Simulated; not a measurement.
# Charge state +2 of Mo_Al in AlN (F-43m), part 2 of 2

How does the lattice of AlN (F-43m) respond to Mo_Al at charge +2, and which states lie at the filling edge? The model is a cell of 54 host atoms with 1 Al taken out and 1 Mo put in.

Plane-wave PAW DFT, r2SCAN; relaxation and single points of a defect supercell at fixed charge in a uniform background.

So far: The structure; Relaxing the atoms, r2SCAN.

## (3) Levels and charges at this geometry

Level of this step: plane-wave PAW DFT, r2SCAN; single point of a charged defect supercell on the structure relaxed with r2SCAN; PAW set soft_1.

Defect states can disperse in a cell of this size, so the energy is taken again at a 2×2×2 shifted mesh, on the relaxed structure. This run also reports how far each state near the gap is spread, and the spin density at the nuclei.

The sampling is now a 2×2×2 shifted mesh.

qp2_M1.point/input.yaml

```yaml
crystal:
  checkpoint: "../qp2_M1.relax.run"
  host: checkpoint
total_charge: 2
basis:
  ecutwfc: 500
  xc_grid: 2
hamiltonian:
  xc: r2scan
  pseudopotentials: { kind: paw, paw: { folder: soft_1 } }
kpoints:
  mp_grid: { grid: [2, 2, 2], shift: [0.5, 0.5, 0.5] }
magnetization:
  spin_polarized: true
  initial_magnetization: 1
  spin_locking: { lock_magnetization: hard }
scf:
  occupations: { method: fermi_dirac, width: 0.01 }
  max_iter: 60
output:
  forces: true
  eigenvalues: true
  charged_corrections:
    epsilon: 4.64
    static_epsilon: 8.51
    defect_position: [0.333333, 0.666667, 0.666667]
  eigenstates: { localisation: true }
  populations: true
  efg: {}
  band_densities: [{ bands: [v1, v1] }, { bands: [c1, c1] }]
  write_density: true
  write_potential: true
  volumetric_format: npy
checkpoint:
  read: "../qp2_M1.relax.run"
  write: "../qp2_M1.point.run"
  compress: false
  write_wavefunctions: false
  write_every: 100000
```

On the command line:

```sh
$ dft run input.yaml --threads 4 --pin off --max-ram 7536MiB --backend cpu --events-out ev --progress --plain --runs-dir out
```

Numbers of over 12 decimals in the logs are rounded to 6 here.

What it wrote:

```text
[...]
crystal.checkpoint: the structure is that of <dir>, a `relax` run, at its step 5: its result, under r2scan at a charge of 2 e; 54 atoms read, 1 with a starting moment; crystal.structure_sha256 for this input is
Mo: output.efg is read without spin–orbit coupling, which moves field gradients at and beside such atoms by some per cent and up to a factor of two; PAW files take it under magnetization.noncollinear and magnetization.spin_orbit
[...]
Crystal: 54 atoms, lattice volume = 563.102 Å³
Basis set: ecut = 500 eV, 14331 PW (Γ), exchange–correlation on 144×144×144 points (8 copies of the dense FFT grid, shifted against one another)
Bands: 167, of which v1, the nominal top of the filled ones, is band 113 counted from 1 (112 counted from 0)
Symmetry: 1 space group operations
[...]
k-points: 4 of 8 (time reversal used)
[...]
Stability of the state it starts from, as read at its close in the collinear treatment: not read, because the mixer in use, unlike msr1, does not test its closes by its own steps (another_mixer); its run was given moments
Starting moments: Σ|m| = 1 μB on 1 of 54 sites; this step starts from the density that it was given
[...]
SCF iter   9: F=-29509.140350 eV  HF=-29509.140350 eV  |F-HF|=4.93e-9  |Δ(HF+E_count)|=   4.27e-8  Δρ=1.67e-6 (↑1.62e-6 ↓1.67e-6)  dr2=4.30e-8  dr2_τ=6.42e-10  dr2_m=9.27e-10  M=1.000 μB ∫|m|=1.150 μB  ethr=4.44e-11  ⟨swp⟩=15.1  Hψ=8424  notcnv=0
SCF 1 converged in 9 iterations: F = -29509.140350 eV  dr2 = 4.30e-8
[...]
this state was not tested for a lower state beside it, because the mixer in use, unlike msr1, does not test its closes by its own steps (another_mixer; see scf.mixing.algorithm and scf.lower_state_search)
SCF converged after 9 iterations
Magnetization: 1.0000 μB (113.0000 up, 112.0000 down)
Absolute magnetization: 1.1539 μB (∫|ρ↑−ρ↓|, with the PAW one-centre terms)
[...]
Per-site moments (μB) at R_I (Å): [(8.177563693614201e-6, 0.777350), (-2.6527328446611355e-5, 0.775228), (7.122549916263386e-6, 0.777250), [... 51 left out ...]
Free energy (F): -29509.140350 eV
[...]
Internal energy: -29509.140350 eV  (E = F + TS)
E sigma→0 (E₀):  -29509.140350 eV
Fermi energy:    9.210873 (↑ 9.210873, ↓ 8.463158) eV
[...]
--- Forces (eV/Å), atoms counted from 1 ---
  atom   1  Al     0.04277203     0.04519444     0.04111045
  atom   2  N     -0.04567633    -0.04281648    -0.04119714
  [... 2 atoms left out ...]
  atom   5  Al     0.03429956     0.03368613     0.02249312
  [... 12 atoms left out ...]
  atom  18  N     -0.09334948    -0.00680609    -0.09664537
  [... 4 atoms left out ...]
  atom  23  Al     0.02062267     0.03492374     0.02568679
  [... 6 atoms left out ...]
  atom  30  N     -0.00845841    -0.07996648    -0.10175568
  atom  31  Al     0.01587483     0.01635838     0.04268138
  [... 2 atoms left out ...]
  atom  34  N     -0.04167145    -0.04575114    -0.12642100
  atom  35  Mo     0.07680083     0.07443414     0.15139750
  atom  36  N      0.02152623     0.02090817    -0.00304047
  [... 10 atoms left out ...]
  atom  47  Al     0.03082304     0.03268625     0.02563662
  [... 5 atoms left out ...]
  atom  53  Al     0.02653033     0.02759882     0.02808415
  [... 1 atom left out ...]
  max |Σ_I F_I| component: 1.13e-2 eV/Å
--- PAW observables at the nuclei: V_zz in 10²¹ V/m², potentials from the cell's mean, atoms counted from 1 ---
  [... 8 lines on atoms farther from the defect left out ...]
  atom   5  Al V_zz =    +2.531056   η = 0.1065   by run symmetry: allowed
            electrostatic potential = -1231.056716 V   contact ρ = 10108.123833 e/Å³   contact ρ_s (e/Å³): all electrons -0.003526, valence -0.002444
  [... 24 lines on atoms farther from the defect left out ...]
  atom  18  N  V_zz =    -1.406328   η = 0.2215   by run symmetry: allowed
[...]
atom  23  Al V_zz =    +2.035486   η = 0.0308   by run symmetry: allowed
[...]
atom  30  N  V_zz =    -1.410116   η = 0.2178   by run symmetry: allowed
[...]
atom  31  Al V_zz =    +2.574590   η = 0.0217   by run symmetry: allowed
[...]
atom  34  N  V_zz =    -1.429889   η = 0.3581   by run symmetry: allowed
[...]
atom  35  Mo V_zz =   +13.277336   η = 0.1175   by run symmetry: allowed
[...]
atom  36  N  V_zz =    -1.557975   η = 0.2025   by run symmetry: allowed
[...]
atom  47  Al V_zz =    +2.525410   η = 0.1050   by run symmetry: allowed
[...]
atom  53  Al V_zz =    +2.037912   η = 0.0300   by run symmetry: allowed
[...]
--- Charged-cell corrections in eV (Makov–Payne, q = +2.000 e, ε = 4.640 of the electrons, 8.510 with the ions) ---
[...]
E_corr1          = +2.170906  (monopole, q²α_M/2εL)
  F Makov-Payne    = n/a  (the rows are of the electrons' constant alone; dft place-levels tells what screens the charge)
[...]
--- Band table (eV; the first three rows and the last of 8) ---
[...]
[... further k-points left out ...]
--- Löwdin populations: 54 sites ---
  site symbol       q [e]    m [muB]
     0     Al      1.8654    -0.0000
     1      N      6.0334    -0.0000
  [... 2 atoms left out ...]
     4     Al      1.8741     0.0017
  [... 12 atoms left out ...]
    17      N      5.8184     0.0189
  [... 4 atoms left out ...]
    22     Al      1.8795     0.0090
  [... 6 atoms left out ...]
    29      N      5.8183     0.0194
    30     Al      1.8733     0.0017
  [... 2 atoms left out ...]
    33      N      5.8144     0.0138
    34     Mo     12.6565     0.8365
    35      N      5.8187     0.0203
  [... 10 atoms left out ...]
    46     Al      1.8741     0.0017
  [... 5 atoms left out ...]
    52     Al      1.8792     0.0087
  [... 1 atom left out ...]
  spilling = 0.007406 (of n_electrons = 225.000000)
--- Band densities, each state counted as filled ---
  window                                       electrons  max residual (eV)  cut levels
  bands: [v1, v1]                    1.000000 + 1.000000             1.4e-4           0
  bands: [c1, c1]                    1.000000 + 1.000000             1.7e-4           0
```

The job ended after 1.8 min (4 threads of Arm Neoverse V1, shared host; peak memory 3 GiB).

In the SCF lines HF is the Harris–Foulkes energy and dr2 the Hartree energy of the density residual, in eV; the loop may stop once dr2 is under the threshold and the program's other checks hold. Hψ counts applications of the Hamiltonian.

Under r2SCAN at a 2×2×2 shifted mesh the largest force component on this structure is 0.15 eV/Å, so it isn't at rest in these settings.

From eigenstates.tsv, first k-point; energies on the run's zero. The participation number counts the atoms that a state is spread over, of 54; bands count from 0.

| spin | band | energy (eV) | occupation | participation | largest share on | share |
| --- | --- | --- | --- | --- | --- | --- |
| down | 106 | 6.708 | 1.00 | 23.7 | N10 | 0.10 |
| down | 107 | 6.724 | 1.00 | 26.9 | N40 | 0.07 |
| down | 108 | 6.808 | 1.00 | 28.3 | N38 | 0.07 |
| down | 109 | 6.812 | 1.00 | 28.8 | N10 | 0.06 |
| down | 110 | 7.056 | 1.00 | 23.6 | N40 | 0.08 |
| down | 111 | 7.059 | 1.00 | 24.1 | N44 | 0.08 |
| down | 112 | 9.862 | 0.00 | 2.8 | Mo35 | 0.58 |
| down | 113 | 10.575 | 0.00 | 2.8 | Mo35 | 0.59 |
| down | 114 | 11.024 | 0.00 | 6.1 | Mo35 | 0.37 |
| down | 115 | 11.212 | 0.00 | 6.1 | Mo35 | 0.37 |
| down | 116 | 11.276 | 0.00 | 6.0 | Mo35 | 0.37 |
| up | 107 | 6.721 | 1.00 | 26.7 | N40 | 0.07 |
| up | 108 | 6.806 | 1.00 | 28.2 | N10 | 0.06 |
| up | 109 | 6.807 | 1.00 | 28.1 | N38 | 0.07 |
| up | 110 | 7.055 | 1.00 | 23.6 | N40 | 0.08 |
| up | 111 | 7.056 | 1.00 | 23.8 | N44 | 0.08 |
| up | 112 | 8.921 | 1.00 | 3.1 | Mo35 | 0.54 |
| up | 113 | 9.390 | 0.00 | 3.0 | Mo35 | 0.56 |
| up | 114 | 10.877 | 0.00 | 5.8 | Mo35 | 0.38 |
| up | 115 | 11.042 | 0.00 | 5.8 | Mo35 | 0.37 |
| up | 116 | 11.083 | 0.00 | 5.9 | Mo35 | 0.37 |
| up | 117 | 12.269 | 0.00 | 45.8 | Mo35 | 0.05 |

Under r2SCAN at the first k-point of a 2×2×2 shifted mesh, the highest filled state is spin up, spread over 3 of 54 atoms, and the lowest empty one, 0.47 eV above it, is spin up, spread over 3 of 54 atoms.

Löwdin populations of the atoms near the centre, and their excess over far atoms of the same element, which can also hold differences between inequivalent host sites (the log counts sites from 0):

| atom | distance from the centre (Å) | electrons | excess |
| --- | --- | --- | --- |
| Mo35 | 0.03 | 12.657 | - |
| N36 | 1.90 | 5.819 | -0.214 |
| N18 | 1.92 | 5.818 | -0.214 |
| N30 | 1.92 | 5.818 | -0.214 |
| N34 | 1.93 | 5.814 | -0.218 |
| Al31 | 3.13 | 1.873 | 0.008 |
| Al23 | 3.14 | 1.879 | 0.014 |
| Al53 | 3.14 | 1.879 | 0.014 |

The largest moments in the atoms' spheres: Mo35 0.47, N36 0.02, N30 0.02, N18 0.02, N34 0.01, Al23 0.00 μB.

Isotropic hyperfine couplings from the contact spin densities (Fermi contact term with core polarisation, no dipolar part), the largest:

| atom | isotope | distance from the centre (Å) | contact spin density (e/Å³) | A (MHz) |
| --- | --- | --- | --- | --- |
| Mo35 | 95Mo | 0.03 | -2.03 | 88.2 |
| Al23 | 27Al | 3.14 | 0.153 | 26.4 |
| Al29 | 27Al | 3.16 | 0.149 | 25.7 |
| Al53 | 27Al | 3.14 | 0.148 | 25.6 |
| Al13 | 27Al | 3.15 | 0.144 | 24.8 |
| Al17 | 27Al | 3.16 | 0.143 | 24.8 |
| Al51 | 27Al | 3.16 | 0.140 | 24.2 |
| Al25 | 27Al | 3.15 | 0.139 | 24.1 |
| Al21 | 27Al | 3.15 | 0.136 | 23.5 |
| N24 | 14N | 4.75 | 0.0263 | 1.3 |

Spin density in the ac plane at fractional y = 0.667, through the centre, with atoms of Al and Mo within 0.45 Å of it.

Ten even steps from '0' (-0.01 e/Å³) to '9' (0.23 e/Å³), each cell a mean:
```
00000000000000000000000000
00000000000000000000000000
00000000000000000000000000
00000000000000000000000000
00000011000000000000000000
00000045100001000000000000
00000017754100000000000000
00000136998300000000000000
00000038994100000000000000
00000013357200000000000000
00000000013200000000000000
00000000000000000000000000
00000000000000000000000000
00000000000000000000000000
00000000000000000000000000
00000000000000000000000000
00000000000000000000000000
00000000000000000000000000
00000000000000000000000000
00000000000000000000000000
00000000000000000000000000
00000000000000000000000000
00000000000000000000000000
00000000000000000000000000
```
Columns run along a (9.3 Å), rows up along c (9.3 Å). Atoms in or near the plane, at fractional coordinates: Al at (0.00, 0.01), Al at (0.00, 0.33), Al at (0.00, 0.66), Al at (0.33, 0.01), Al at (0.33, 0.33), Mo at (0.33, 0.66), Al at (0.67, 0.00), Al at (0.68, 0.33), Al at (0.68, 0.66).

Electrostatic potential energy in the ac plane at fractional y = 0.667, through the centre, with atoms of Al and Mo within 0.45 Å of it. With pseudopotentials it is smooth inside the atoms' cores, unlike the true potential.

Values in eV, 13 rows by 16 columns, each cell a mean:
```
  2  -5   6   9  -1   2  -3   2   9   3   1   3  -3   9   7  -2
  4   3   7   9   8   5   2   6   9   9   7   2   4   9  10   8
  6  -4   1   2  -5   1   2   0   7   4   4   5  -3   6   5   3
 -1   1   2  -7 -21 -20 -10   1   5  -4   2  -1   1   5  -3   1
 11  -4   7   2 -18 -21 -21  -4   7   0   5   9  -3   8   2   3
 -2  -2   7   9   2 -11 -15  -3   7   8   2  -2  -1   8   9   3
  8   1   7   9   7   7   3   3   8   7   8   6   1   8   8   7
 -1   1   1   2  -4  -2   2  -1   5  -3  -3   0  -1   3  -1  -3
 12  -2   8   4   0  13  -2   5   8  -2   9   8  -1   8   1   5
  0  -5   6   9   2   0  -4   2   9   7  -1  -1  -4   7   8   0
  7   4   8   9   8   7   4   6  10   9   9   5   4   8   8   8
  2  -1   0   3  -3   0   1  -2   6  -1  -1   3  -4   4  -1  -3
  7  -1   7   3   1  11  -1   5   6  -3  10   2   3   7  -2   8
```
Columns run along a (9.3 Å; values clipped at the 3rd and 97th percentile), rows up along c (9.3 Å). Atoms in or near the plane, at fractional coordinates: Al at (0.00, 0.01), Al at (0.00, 0.33), Al at (0.00, 0.66), Al at (0.33, 0.01), Al at (0.33, 0.33), Mo at (0.33, 0.66), Al at (0.67, 0.00), Al at (0.68, 0.33), Al at (0.68, 0.66).

Valence density in the ac plane at fractional y = 0.667, through the centre, with atoms of Al and Mo within 0.45 Å of it. It is the smooth field of the valence electrons, not physical close to the nuclei.

Values in e/Å³, 13 rows by 16 columns, each cell a mean:
```
0.1 0.2 0.2 0.1 0.1 0.1 0.1 0.2 0.1 0.1 0.1 0.1 0.2 0.1 0.1 0.1
0.4 0.5 0.2 0.1 0.1 0.3 0.4 0.3 0.1 0.1 0.2 0.5 0.4 0.2 0.1 0.1
0.5 1.2 0.9 0.4 0.6 0.5 0.9 1.0 0.4 0.2 0.2 0.7 1.2 0.6 0.2 0.2
0.2 0.7 0.9 1.0 3.7 4.2 1.6 0.9 0.6 0.3 0.1 0.3 0.8 0.8 0.4 0.1
0.1 0.2 0.2 0.4 2.9 6.2 4.1 0.6 0.2 0.2 0.1 0.1 0.2 0.3 0.2 0.1
0.3 0.3 0.2 0.1 0.3 1.4 1.8 0.5 0.1 0.1 0.2 0.3 0.3 0.1 0.1 0.2
0.5 1.0 0.6 0.2 0.1 0.3 0.8 0.8 0.3 0.1 0.2 0.7 1.0 0.5 0.2 0.2
0.3 0.9 1.0 0.5 0.2 0.2 0.6 1.0 0.7 0.2 0.2 0.5 1.1 0.9 0.4 0.1
0.1 0.3 0.4 0.3 0.1 0.1 0.2 0.3 0.3 0.2 0.1 0.1 0.3 0.4 0.3 0.1
0.2 0.2 0.1 0.1 0.1 0.2 0.2 0.2 0.1 0.1 0.2 0.2 0.2 0.1 0.1 0.1
0.5 0.7 0.4 0.1 0.1 0.3 0.7 0.5 0.2 0.1 0.2 0.6 0.7 0.3 0.1 0.2
0.4 1.1 1.1 0.4 0.2 0.3 0.9 1.2 0.6 0.2 0.2 0.6 1.2 0.8 0.3 0.1
0.1 0.4 0.6 0.4 0.1 0.1 0.3 0.6 0.5 0.2 0.1 0.2 0.5 0.6 0.3 0.1
```
Columns run along a (9.3 Å), rows up along c (9.3 Å). Atoms in or near the plane, at fractional coordinates: Al at (0.00, 0.01), Al at (0.00, 0.33), Al at (0.00, 0.66), Al at (0.33, 0.01), Al at (0.33, 0.33), Mo at (0.33, 0.66), Al at (0.67, 0.00), Al at (0.68, 0.33), Al at (0.68, 0.66).

From the caveats of place-levels on the r2SCAN run of this state at a 2×2×2 shifted mesh, each cut to its opening words:

- charge +2 (1 μB): it parts from the run at its places by a charge that spreads by about 1.4 Å along one vector (1.3 Å or more is wide), by its potential at epsilon 4.64, taken [...]
- charge +2 (1 μB): its alignment with the host at atomic sites is doubtful: the mean over the far sites moves by -0.1502 eV from their farther parts to their nearer, more than [...]
- charge +2 (1 μB): flagged: stability check not made

## (4) What came out

```json
{
  "charge": "+2",
  "total moment": "1.00 μB, locked in the input",
  "energy gained in the first finished relaxation of this state as set up": "2.46 eV, from the randomly displaced start",
  "largest displacement from the ideal sites": "0.08 Å",
  "neighbours of Mo35": "N 1.91, N 1.92, N 1.92, N 1.92, Al 3.13, Al 3.14, Al 3.14, Al 3.14, Al 3.14, Al 3.15, Al 3.15, Al 3.15, Al 3.15, Al 3.16 Å",
  "correction by place-levels, image charge and alignment (r2SCAN)": "1.88 eV",
  "move of Mo35 off its site": "0.02 Å",
  "highest filled state at the first k-point": "spin up, spread over 3 of 54 atoms",
  "lowest empty state at the first k-point": "0.47 eV above it, spin up, spread over 3 of 54 atoms"
}
```

**Reading.** At charge +2 the cell relaxes by 2.46 eV from its start (a figure that depends in part on that start) in its first finished relaxation; after the last one (r2SCAN) atoms stand up to 0.08 Å from the ideal sites; at the first k-point the highest filled state is spread over 3 of 54 atoms and the lowest empty one lies 0.47 eV above it. place-levels (r2SCAN) holds charge +2 at 1 μB, and puts (+2/+1) at 1.35 eV above the valence top, with a gap of 3.92 eV. The energy fell by 2.461 eV from the randomly displaced start; against the sites as typed, Al29 ends farthest off, by 0.08 Å, once the mean shift is taken out. Against a neutral run at the same places, place-levels reads the difference in charge as wide (1.40 Å where it is widest against the cell, wide from 1.31 Å); the carrier so read can be that of either run. Limits: r2SCAN makes the gap too small and tends to spread out bound carriers; force components of up to 0.15 eV/Å remain in a run at the final settings.

[Logs are printed without paths, hosts, clocks, repeated set-up lines and the standing remarks that a program may print on its own settings, such as how far it seeks lower states.]

[Hosts, paths, dates, database ids (printed as entryN), source tags and the programs' standing remarks are cut or masked in the printed files.]

[A defect's name tells the site on which it was built; relaxed atoms can leave that site.]

[For some hosts the program warned that the k-mesh of the response run may be too coarse for force constants and the static dielectric constant; such warnings are not shown here.]
